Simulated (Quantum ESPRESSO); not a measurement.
# FeAgO2: parallel and opposed starts

A self-consistent run ends on one state, which hangs on the start. Several orders of FeAgO2 are started in Quantum ESPRESSO and their energies compared.

Main program and level: Quantum ESPRESSO 7.5; LDA; plane waves with GBRV 1.5 LDA potentials, no spin-orbit coupling.

### Step 1. Set-up

Symmetry: R-3m, No. 166, trigonal system. Conventional cell: a = 3.039 Å, b = 3.039 Å, c = 18.590 Å, α = 90.00°, β = 90.00°, γ = 120.00°. Nearest to Fe lie 6 O at 2.04 Å. Nearest to Ag lie 2 O at 2.07 Å. Nearest to O lie 3 Fe at 2.04 Å and 1 Ag at 2.07 Å. Farther neighbours and most contacts between anions are not listed.

The cell comes from the Crystallography Open Database.

### Step 2. Run 1 (ferro +)

The signs are those of the starting moments on the seeded atoms, the atoms that are given a moment.

File pw.in:

```
&CONTROL
  calculation = 'scf'
  prefix = 'pwscf'
  outdir = './tmp'
  pseudo_dir = './pseudo'
  disk_io = 'nowf'
/
&SYSTEM
  ibrav = 0
  nat = 4
  ntyp = 3
  ecutwfc = 40
  ecutrho = 280
  nbnd = 34
  occupations = 'smearing'
  smearing = 'fd'
  degauss = 0.00367493
  nspin = 2
  starting_magnetization(1) = 0.25
  starting_magnetization(2) = 0
  starting_magnetization(3) = 0
/
&ELECTRONS
  conv_thr = 8d-09
  electron_maxstep = 150
  mixing_beta = 0.3
/
ATOMIC_SPECIES
Fe     55.8450 fe_lda_v1.5.uspp.F.UPF
Ag    107.8682 ag_lda_v1.4.uspp.F.UPF
O      15.9990 o_lda_v1.2.uspp.F.UPF
CELL_PARAMETERS angstrom
   1.5195500000    0.8773126015    6.1966666667
  -1.5195500000    0.8773126015    6.1966666667
   0.0000000000   -1.7546252031    6.1966666667
ATOMIC_POSITIONS crystal
Fe      0.5000000000    0.5000000000    0.5000000000
Ag      0.0000000000    0.0000000000    0.0000000000
O       0.1112000000    0.1112000000    0.1112000000
O       0.8888000000    0.8888000000    0.8888000000
K_POINTS automatic
8 8 8 0 0 0
```

The run is started by

```sh
$ OMP_NUM_THREADS=1 mpirun -n 4 pw.x -nk 4 -in pw.in > pw.out
```

The program printed:

```text
Program PWSCF v.7.5 starts

     Message from routine setup:
     using ibrav=0 with symmetry is DISCOURAGED, use correct ibrav instead

     K-points division:     npool     =       4
     Subspace diagonalization in iterative solution of the eigenvalue problem:

     G-vector sticks info
     --------------------
     sticks:   dense  smooth     PW     G-vecs:    dense   smooth      PW
     Sum        1513     865    297                26475    11465    2301

     Using Slab Decomposition

     bravais-lattice index     =            0
     lattice parameter (alat)  =      12.1704  a.u.
     unit-cell volume          =     334.4840 (a.u.)^3
     number of atoms/cell      =            4
     number of atomic types    =            3
     number of electrons       =        47.00
     number of Kohn-Sham states=           34
     kinetic-energy cutoff     =      40.0000  Ry
     charge density cutoff     =     280.0000  Ry
     scf convergence threshold =      8.0E-09
     mixing beta               =       0.3000
     number of iterations used =            8  plain     mixing
     Exchange-correlation= SLA  PZ   NOGX NOGC
                           (   1   1   0   0   0   0   0)

     celldm(1)=  12.170392  celldm(2)=   0.000000  celldm(3)=   0.000000
     celldm(4)=   0.000000  celldm(5)=   0.000000  celldm(6)=   0.000000

     crystal axes: (cart. coord. in units of alat)
               a(1) = (   0.235944   0.136222   0.962171 )
               a(2) = (  -0.235944   0.136222   0.962171 )
               a(3) = (   0.000000  -0.272445   0.962171 )

     reciprocal axes: (cart. coord. in units 2 pi/alat)
               b(1) = (  2.119145  1.223489  0.346439 )
               b(2) = ( -2.119145  1.223489  0.346439 )
               b(3) = (  0.000000 -2.446978  0.346439 )

     PseudoPot. # 1 for Fe read from file:
     fe_lda_v1.5.uspp.F.UPF
     Pseudo is Ultrasoft + core correction, Zval = 16.0
     Generated by new atomic code, or converted to UPF format
     Using radial grid of  861 points,  6 beta functions with:
                l(1) =   0
                l(2) =   0
                l(3) =   1
                l(4) =   1
                l(5) =   2
                l(6) =   2
     Q(r) pseudized with  8 coefficients,  rinner =    1.000   1.000   1.000
                                                       1.000   1.000

     PseudoPot. # 2 for Ag read from file:
     ag_lda_v1.4.uspp.F.UPF
     Pseudo is Ultrasoft + core correction, Zval = 19.0
     Generated by new atomic code, or converted to UPF format
     Using radial grid of  887 points,  6 beta functions with:
                l(1) =   0
                l(2) =   0
                l(3) =   1
                l(4) =   1
                l(5) =   2
                l(6) =   2
     Q(r) pseudized with  6 coefficients,  rinner =    1.300   1.300   1.300
                                                       1.300   1.300

     PseudoPot. # 3 for O  read from file:
     o_lda_v1.2.uspp.F.UPF
     Pseudo is Ultrasoft + core correction, Zval =  6.0
     Generated by new atomic code, or converted to UPF format
     Using radial grid of  737 points,  5 beta functions with:
                l(1) =   0
                l(2) =   0
                l(3) =   1
                l(4) =   1
                l(5) =   2
     Q(r) pseudized with  8 coefficients,  rinner =    0.900   0.900   0.900
                                                       0.900   0.900

     atomic species   valence    mass     pseudopotential
     Fe               16.00    55.84500     Fe( 1.00)
     Ag               19.00   107.86820     Ag( 1.00)
     O                 6.00    15.99900     O ( 1.00)

     Starting magnetic structure
     atomic species   magnetization
     Fe              0.250
     Ag              0.000
     O               0.000

     12 Sym. Ops., with inversion, found

   Cartesian axes

     site n.     atom                  positions (alat units)
         1        Fe     tau(   1) = (   0.0000000  -0.0000000   1.4432571  )
         2        Ag     tau(   2) = (   0.0000000   0.0000000   0.0000000  )
         3        O      tau(   3) = (   0.0000000  -0.0000000   0.3209804  )
         4        O      tau(   4) = (  -0.0000000  -0.0000000   2.5655338  )

     number of k points=    65  Fermi-Dirac smearing, width (Ry)=  0.0037
                       cart. coord. in units 2pi/alat
        k(    1) = (   0.0000000   0.0000000   0.0000000), wk =   0.0019531
        k(    2) = (   0.0000000  -0.3058723   0.0433048), wk =   0.0117188
        k(    3) = (   0.0000000  -0.6117445   0.0866097), wk =   0.0117188
        k(    4) = (   0.0000000  -0.9176168   0.1299145), wk =   0.0117188
        k(    5) = (   0.0000000   1.2234890  -0.1732193), wk =   0.0058594
        [... 60 further k-points ...]

     Dense  grid:    26475 G-vectors     FFT dimensions: (  72,  72,  72)

     Smooth grid:    11465 G-vectors     FFT dimensions: (  50,  50,  50)

     Check: negative core charge=   -0.000026
     Generating pointlists ...
     new r_m :   0.1304 (alat units)  1.5864 (a.u.) for type    1
     new r_m :   0.1324 (alat units)  1.6114 (a.u.) for type    2
     new r_m :   0.1304 (alat units)  1.5864 (a.u.) for type    3

     Initial potential from superposition of free atoms

     starting charge      45.5000, renormalised to      47.0000
     Starting wfcs are   34 randomized atomic wfcs

     Self-consistent Calculation

     iteration #  1     ecut=    40.00 Ry     beta= 0.30
     Davidson diagonalization with overlap
     ethr =  1.00E-02,  avg # of iterations =  5.4

     total energy              =    -592.80989857 Ry
     estimated scf accuracy    <      41.61243158 Ry

     total magnetization       =     0.13 Bohr mag/cell
     absolute magnetization    =     0.46 Bohr mag/cell

     iteration #  2     ecut=    40.00 Ry     beta= 0.30
     Davidson diagonalization with overlap
     ethr =  1.00E-02,  avg # of iterations =  4.4

     total energy              =    -606.93464869 Ry
     estimated scf accuracy    <      98.58446994 Ry

     total magnetization       =     0.09 Bohr mag/cell
     absolute magnetization    =     0.15 Bohr mag/cell

     iteration #  3     ecut=    40.00 Ry     beta= 0.30
     Davidson diagonalization with overlap
     ethr =  1.00E-02,  avg # of iterations =  4.3

     total energy              =    -609.90043301 Ry
     estimated scf accuracy    <      12.09057540 Ry

     total magnetization       =     2.56 Bohr mag/cell
     absolute magnetization    =     2.60 Bohr mag/cell

     [... further iterations left out ...]

     iteration # 19     ecut=    40.00 Ry     beta= 0.30
     Davidson diagonalization with overlap
     ethr =  1.55E-08,  avg # of iterations =  2.0

     total energy              =    -610.50882595 Ry
     estimated scf accuracy    <       0.00000081 Ry

     total magnetization       =     4.20 Bohr mag/cell
     absolute magnetization    =     4.20 Bohr mag/cell

     iteration # 20     ecut=    40.00 Ry     beta= 0.30
     Davidson diagonalization with overlap
     ethr =  1.73E-09,  avg # of iterations =  1.0

     total energy              =    -610.50882533 Ry
     estimated scf accuracy    <       0.00000031 Ry

     total magnetization       =     4.19 Bohr mag/cell
     absolute magnetization    =     4.20 Bohr mag/cell

     iteration # 21     ecut=    40.00 Ry     beta= 0.30
     Davidson diagonalization with overlap
     ethr =  6.53E-10,  avg # of iterations =  2.2

     total energy              =    -610.50882627 Ry
     estimated scf accuracy    <       0.00000003 Ry

     total magnetization       =     4.19 Bohr mag/cell
     absolute magnetization    =     4.19 Bohr mag/cell

     iteration # 22     ecut=    40.00 Ry     beta= 0.30
     Davidson diagonalization with overlap
     ethr =  6.85E-11,  avg # of iterations =  2.0

     Magnetic moment per site  (integrated on atomic sphere of radius R)
     atom   1 (R=0.130)  charge= 13.1781  magn=  3.3634
     atom   2 (R=0.132)  charge= 15.3239  magn=  0.0371
     atom   3 (R=0.130)  charge=  5.5059  magn=  0.2101
     atom   4 (R=0.130)  charge=  5.5059  magn=  0.2101

     End of self-consistent calculation

     Number of k-points >= 100: set verbosity='high' to print the bands.

     the Fermi energy is    11.4983 ev

!    total energy              =    -610.50882628 Ry
     estimated scf accuracy    <          3.9E-09 Ry
     smearing contrib. (-TS)   =      -0.00290415 Ry
     internal energy E=F+TS    =    -610.50592214 Ry

     The total energy is F=E-TS. E is the sum of the following terms:
     one-electron contribution =    -319.38760130 Ry
     hartree contribution      =     180.56992610 Ry
     xc contribution           =     -71.61654010 Ry
     ewald contribution        =    -400.07170684 Ry

     total magnetization       =     4.19 Bohr mag/cell
     absolute magnetization    =     4.19 Bohr mag/cell

     convergence has been achieved in  22 iterations

=------------------------------------------------------------------------------=
   JOB DONE.
=------------------------------------------------------------------------------=
```

Run time: 2.9 min. Hardware: 4 MPI ranks of Arm Neoverse V2, shared host; peak memory 0.54 GiB; 12 min of CPU time.

Spin moment in the atom's sphere by atom:

| atom | spin moment in the atom's sphere (μB) |
| --- | --- |
| Fe1 | 3.36 |
| Ag2 | 0.04 |
| O3 | 0.21 |
| O4 | 0.21 |

Numbers from this step:

```yaml
smearing_term_ts: 0.03951 eV
magnetization: 4.186 μB
absolute_magnetization: 4.187 μB
final_state: ferromagnetic
```

Spin density in the ac plane of the conventional cell at fractional y = 0.000, with atoms of Fe and Ag and O within 0.2 Å of it.

Ten even steps from '_' (0.0 e/Å³) to '@' (4.9 e/Å³), each cell a mean:
```
____________________________
____________________________
____________________________
____________________________
____________________________
____________________________
____________________________
____________________________
____________________________
____________________________
____________________________
@@##--________________..--%%
**==..__________________::++
____________________________
____________________________
____________________________
____________________________
____________________________
____________________________
____________________________
____________________________
____________________________
____________________________
____________________________
```
Columns run along a (3.0 Å), rows up along c (18.6 Å), edges of the conventional cell, whose origin can differ from the input's. Atoms in or near the plane, at fractional coordinates: Fe at (0.00, 0.50), Ag at (0.00, 0.00), O at (0.00, 0.11), O at (0.00, 0.89).

Valence density in the ac plane of the conventional cell at fractional y = 0.000, with atoms of Fe and Ag and O within 0.2 Å of it. It is the smooth field of the valence electrons, not physical close to the nuclei.

Ten steps, logarithmic in the rise over the least value, from '_' (0 e/Å³) to '@' (15 e/Å³), each cell a mean:
```
%%%%##++--::..__..::==**%%%%
====--::..__________..::--==
%%##**==::....__....--++**##
++====--::::::::::::::--==++
______..::::------::....____
________..::::::::::..______
__________..........________
____....::----==----::....__
______..::::------::....____
__________..........________
::::::..::::::::::::....::::
@@@@%%++::::::::::::--++%%@@
@@%%##==::::::::::::--++##@@
..........::::::::::........
__________..........________
____....::----==----::....__
______..::::------::....____
__________..........________
______....::::--::::..______
........::::------::........
****++--::::::::::::::==++**
####**==::..____....--==**##
====--::..________....::--==
@@@@%%**--::......::==##%%@@
```
Columns run along a (3.0 Å), rows up along c (18.6 Å), edges of the conventional cell, whose origin can differ from the input's. Atoms in or near the plane, at fractional coordinates: Fe at (0.00, 0.50), Ag at (0.00, 0.00), O at (0.00, 0.11), O at (0.00, 0.89).

### Step 3. Run 2, typed as antiferro q=(1/2,1/2,1/2) +−

This order needs a doubled cell of 8 atoms. The wavevector q is in fractions of the reciprocal vectors of the crystal's primitive cell, as the cells of these inputs are built from it; moments change sign between cells as cos(2π q·R).

File pw.in:

```
&CONTROL
  calculation = 'scf'
  prefix = 'pwscf'
  outdir = './tmp'
  pseudo_dir = './pseudo'
  disk_io = 'nowf'
/
&SYSTEM
  ibrav = 0
  nat = 8
  ntyp = 4
  ecutwfc = 40
  ecutrho = 280
  nbnd = 60
  occupations = 'smearing'
  smearing = 'fd'
  degauss = 0.00367493
  nspin = 2
  starting_magnetization(1) = 0.25
  starting_magnetization(2) = -0.25
  starting_magnetization(3) = 0
  starting_magnetization(4) = 0
/
&ELECTRONS
  conv_thr = 1.6d-08
  electron_maxstep = 150
  mixing_beta = 0.3
/
ATOMIC_SPECIES
Fe1    55.8450 fe_lda_v1.5.uspp.F.UPF
Fe2    55.8450 fe_lda_v1.5.uspp.F.UPF
Ag    107.8682 ag_lda_v1.4.uspp.F.UPF
O      15.9990 o_lda_v1.2.uspp.F.UPF
CELL_PARAMETERS angstrom
   3.0391000000    1.7546252030   12.3933333334
   0.0000000000    1.7546252030   12.3933333334
   1.5195500000   -0.8773126016   12.3933333334
ATOMIC_POSITIONS crystal
Fe1     0.7500000000    0.5000000000    0.5000000000
Fe2     0.2500000000    0.5000000000    0.5000000000
Ag      0.0000000000    0.0000000000    0.0000000000
Ag      0.5000000000    0.0000000000    0.0000000000
O       0.9444000000    0.1112000000    0.1112000000
O       0.4444000000    0.1112000000    0.1112000000
O       0.5556000000    0.8888000000    0.8888000000
O       0.0556000000    0.8888000000    0.8888000000
K_POINTS automatic
4 8 8 0 0 0
```

The program printed:

```text
     [... lines left out ...]
Program PWSCF v.7.5 starts
     [... lines left out ...]
     number of atoms/cell      =            8
     [... lines left out ...]
     number of electrons       =        94.00
     number of Kohn-Sham states=           60
     kinetic-energy cutoff     =      40.0000  Ry
     charge density cutoff     =     280.0000  Ry
     scf convergence threshold =      1.6E-08
     [... lines left out ...]
     12 Sym. Ops., with inversion, found ( 6 have fractional translation)
     [... lines left out ...]
     number of k points=    35  Fermi-Dirac smearing, width (Ry)=  0.0037
     [... lines left out ...]
     iteration # 37     ecut=    40.00 Ry     beta= 0.30
     [... lines left out ...]
[key lines of the parts left out:]
total energy              =   -1221.00836459 Ry
total magnetization       =    -0.11 Bohr mag/cell
```

It took 31 min on 4 MPI ranks; peak memory 1.7 GiB.

Residual by cycle:

cycle, log10 residual and a bar from the least value:
```
        1        3.1 ##############################
        4        1.7 #######################
        7        1.0 ####################
       11       -1.0 ##########
       14       -1.0 ##########
       17        0.1 ###############
       20       -0.9 ##########
       23       -1.2 #########
       26       -1.1 #########
       30       -1.2 #########
       33       -3.0 
       36       -2.7 #
```

The run was cut off at its time limit.

After 36 cycles the residual stands at 0.0018.

(Part 1 of 2 ends here.)

[Logs and program files are shortened in this print: banners, set-up blocks, solver, clock and traceback lines can be left out without a mark of their own.]

[Logs are printed without paths, hosts, clocks, repeated set-up lines and the standing remarks that a program may print on its own settings, such as how far it seeks lower states.]

[Hosts, paths, dates, database ids (printed as entryN), source tags and the programs' standing remarks are cut or masked in the printed files.]

[Where a cell is said to come from a database of computed structures, the database is the Materials Project.]
